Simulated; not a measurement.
# Cs2CuF4: the spin model worked by hand

Task: from a short table of exchange couplings for Cs2CuF4, derive the molecular field and what follows from it.

Calculated with an electronic-structure code; PBEsol with U = 6 eV on Cu d; plane-wave spin-polarised DFT, collinear, default PAW files, exchange couplings from one run's states.

In doubt: couplings from runs with rigid moments are approximate, which bears on exchange couplings and what follows from them.

### 1. The structure

The structure is tetragonal, space group I4/mmm (No. 139). Conventional cell: a = 4.319 Å, b = 4.319 Å, c = 14.126 Å, α = 90.00°, β = 90.00°, γ = 90.00°. Nearest to Cs lie 9 F at 2.98 to 3.11 Å. Nearest to Cu lie 6 F at 1.89 to 2.16 Å. Nearest to F lie 1 Cu at 1.89 Å and 5 Cs at 3.06 to 3.11 Å. Nearest to F lie 2 Cu at 2.16 Å and 4 Cs at 2.98 Å. Farther neighbours and most contacts between anions are not listed.

Coordinates:

```cif
data_structure
_symmetry_space_group_name_H-M 'P 1'
_symmetry_Int_Tables_number 1
_cell_length_a 7.6953
_cell_length_b 7.6953
_cell_length_c 15.3907
_cell_angle_alpha 147.402
_cell_angle_beta 147.402
_cell_angle_gamma 46.769
_cell_volume 263.56
loop_
_atom_site_label
_atom_site_type_symbol
_atom_site_fract_x
_atom_site_fract_y
_atom_site_fract_z
_atom_site_occupancy
Cs1 Cs 0.35436 0.35436 0.00000 1
Cs2 Cs 0.35436 0.35436 0.50000 1
Cs3 Cs 0.64564 0.64564 0.00000 1
Cs4 Cs 0.64564 0.64564 0.50000 1
Cu5 Cu 0.00000 0.00000 0.00000 1
Cu6 Cu 0.00000 0.00000 0.50000 1
F7 F 0.13391 0.13391 0.00000 1
F8 F 0.13391 0.13391 0.50000 1
F9 F 0.86609 0.86609 0.00000 1
F10 F 0.86609 0.86609 0.50000 1
F11 F 0.50000 0.00000 0.25000 1
F12 F 0.50000 0.00000 0.75000 1
F13 F 0.00000 0.50000 0.25000 1
F14 F 0.00000 0.50000 0.75000 1
```

### 2. The couplings

Contents of input.yaml:

```yaml
crystal:
  lattice:
    - [-2.1597035575, 2.1597035575, 7.0632472]
    - [2.1597035575, -2.1597035575, 7.0632472]
    - [4.319407115, 4.319407115, -14.1264944]
  atoms:
    - { symbol: Cs, position: [0.35435957, 0.35435957, 0.0] }
    - { symbol: Cs, position: [0.35435957, 0.35435957, 0.5] }
    - { symbol: Cs, position: [0.64564043, 0.64564043, 0.0] }
    - { symbol: Cs, position: [0.64564043, 0.64564043, 0.5] }
    - { symbol: Cu, position: [0.0, 0.0, 0.0], spin: 0.8 }
    - { symbol: Cu, position: [0.0, 0.0, 0.5], spin: -0.8 }
    - { symbol: F, position: [0.13390815, 0.13390815, 0.0] }
    - { symbol: F, position: [0.13390815, 0.13390815, 0.5] }
    - { symbol: F, position: [0.86609184, 0.86609184, 0.0] }
    - { symbol: F, position: [0.86609184, 0.86609184, 0.5] }
    - { symbol: F, position: [0.5, 0.0, 0.25] }
    - { symbol: F, position: [0.5, 0.0, 0.75] }
    - { symbol: F, position: [0.0, 0.5, 0.25] }
    - { symbol: F, position: [0.0, 0.5, 0.75] }
magnetization:
  spin_polarized: true
kpoints:
  mp_grid: { grid: [10, 10, 5] }
  band_path:
    path:
      - [0.0, 0.0, 0.0]
      - [-0.5, -0.5, 1.0]
      - [-0.2967465409, -0.7032534591, 1.0]
      - [0.2967465409, -0.2967465409, 0.0]
      - [0.0, 0.0, 0.0]
      - [0.0, 0.0, -0.5]
      - [0.2967465409, -0.2967465409, -0.5]
    npoints: 11
hamiltonian:
  xc: pbesol
  hubbard:
    sites: [{ species: Cu, l: d, u_eff: 6.0, starting_ns: occupation_matrices }]
    projectors: ortho-atomic
scf:
  occupations: { method: fermi_dirac, width: 0.1 }
  lower_state_search: "off"
output:
  write_bands: true
  eigenstates:
    nscf_kmesh: { grid: [12, 12, 6] }
    top_band: c97
    exchange_couplings: { magnetic: [{ species: Cu }], moments: rigid }
checkpoint:
  read: ground.run
```

Launch:

```bash
> dft run input.yaml --threads 4 --pin off --max-ram 8192MiB --backend cpu --events-out ev --progress --plain --runs-dir out
```

Numbers of over 12 decimals in the logs are rounded to 6 here.

The log of the run:

```text
[...]
k-point 0 ↑: bands = [... 61 lower, 3.3882, 3.4219, 3.4337, 4.6122, 6.7881, 9.3912, 10.6648, 10.8272, ... 11 higher]
  k-point 1 ↑: bands = [... 61 lower, 3.3770, 3.3820, 3.5228, 4.4335, 6.8085, 9.7239, 10.8740, 10.9489, ... 11 higher]
  k-point 2 ↑: bands = [... 61 lower, 3.4119, 3.5899, 3.6294, 4.0170, 6.8359, 10.5193, 11.1940, 11.3187, ... 11 higher]
  k-point 92 ↓: bands = [... 61 lower, 3.2766, 3.6102, 3.6336, 4.0202, 6.8147, 11.1535, 11.1890, 11.2083, ... 11 higher]
Occupation matrices written to <dir>
[key lines of the parts left out:]
SCF converged after 12 iterations
Magnetization: 0.0000 μB (65.0000 up, 65.0000 down)
Free energy (F): -41931.702904 eV
Fermi energy:    5.596962 eV
```

Wall time 12 min (4 threads of Arm Neoverse V1, shared host); peak memory 4.7 GiB; 44 min of CPU time.

This run about the antiferromagnetic state, at rigid moments, gave the couplings below. The convention is E = −Σ J_ij e_i·e_j over ordered pairs of unit vectors, so every pair counts twice and J > 0 favours parallel moments. The Cu atoms that carry the moments see the same couplings, so one of them stands for all; s is +1 for neighbours whose moment is parallel in this state and −1 for opposed ones.

| distance (Å) | neighbours z | s | J (meV) |
| --- | --- | --- | --- |
| 4.32 | 4 | -1 | -1.39 |
| 6.11 | 4 | +1 | -0.157 |

Shells beyond 6.11 Å are left out: from this cut on the running sum stays, over the next shells, within 2.5 % of the sum out to 9.8 Å, so closeness to the program's value is partly built in; the exercise shows the formula.

### 3. The molecular field

In mean field each spin sees h = 2 J₀ m along its own direction, with J₀ = Σ z s J (the 2 comes from counting each pair twice). For classical unit spins m = coth x − 1/x with x = h/k_BT, which is x/3 for small x, so order sets in at k_BT = 2 J₀/3.

| distance (Å) | z × s × J | term (meV) | running J₀ (meV) | 2 J₀/3k_B (K) |
| --- | --- | --- | --- | --- |
| 4.32 | 4 × (-1) × (-1.39) | 5.56 | 5.56 | 43.0 |
| 6.11 | 4 × (+1) × (-0.157) | -0.628 | 4.93 | 38.2 |

With k_B = 0.08617 meV/K: T = 2 × 4.932 / (3 × 0.08617) = 38.2 K. The program, summing all shells, gives 38.1 K.

### 4. Energies of other orders

The energy of a collinear order is −Σ z s J a spin, with the signs s of that order. Summed by program over every pair out to 9.8 Å, against the free energies of self-consistent runs at a smearing of 0.1 eV (meV a magnetic atom, above «antiferro q=(0,0,1/2) +−»; q in fractions of the reciprocal vectors of the smallest cell):

| typed order | from the couplings | self-consistent | largest moment (μB) |
| --- | --- | --- | --- |
| antiferro q=(0,1/2,0) +− | 4.28 | 3.16 | 0.76 |
| ferro + | 11.1 | 9.23 | 0.77 |

### 5. Outcome

```yaml
j0_from_the_table: 4.93 meV
mean_field_temperature_by_hand: 38.2 K
mean_field_temperature_of_the_program: 38.1 K
```

The table gives J₀ = 4.93 meV and a mean-field temperature of 38.2 K, 0.086 % from the program's value. Summed by distance, the neighbours at 4.32 Å support the order most, with 5.56 meV. The negative terms, 1 of 2, work against the order and lower J₀ by 0.628 meV together. The couplings miss the energies of the other orders by up to 36 %; leaving out the last 1 Å of pairs moves the sums by under 0.01 meV. Couplings as large as those listed do not join the spins in all three directions, so the real order hangs on weaker ones, and an isotropic model of layers or chains alone would not order above 0 K. Mean field leaves out fluctuations and overshoots; the program gave no Tyablikov temperature for this state.

Caveats: This exercise is set only for crystals whose listed pairs give the program's mean-field value within 4 %, so that agreement is no test of the method. Temperatures are for classical spins of fixed length. Couplings at rigid moments can miss size and sign. The cell is a computed entry of a database, at its computed volume; whether it is the phase that this substance takes at low temperature was not checked, so the results belong to this structure alone. Left out of this account: 1 Monte Carlo run that failed a check (kept pairs that miss the full mean field or do not join the spins in all directions, a cold end out of equilibrium, or a doubtful anisotropy). The program's own search for lower states was off in the run that this rests on.

[Logs and program files are shortened in this print: banners, set-up blocks, solver, clock and traceback lines can be left out without a mark of their own.]

[Logs are printed without paths, hosts, clocks, repeated set-up lines and the standing remarks that a program may print on its own settings, such as how far it seeks lower states.]

[Hosts, paths, dates, database ids (printed as entryN), source tags and the programs' standing remarks are cut or masked in the printed files.]

[Where a cell is said to come from a database of computed structures, the database is the Materials Project.]
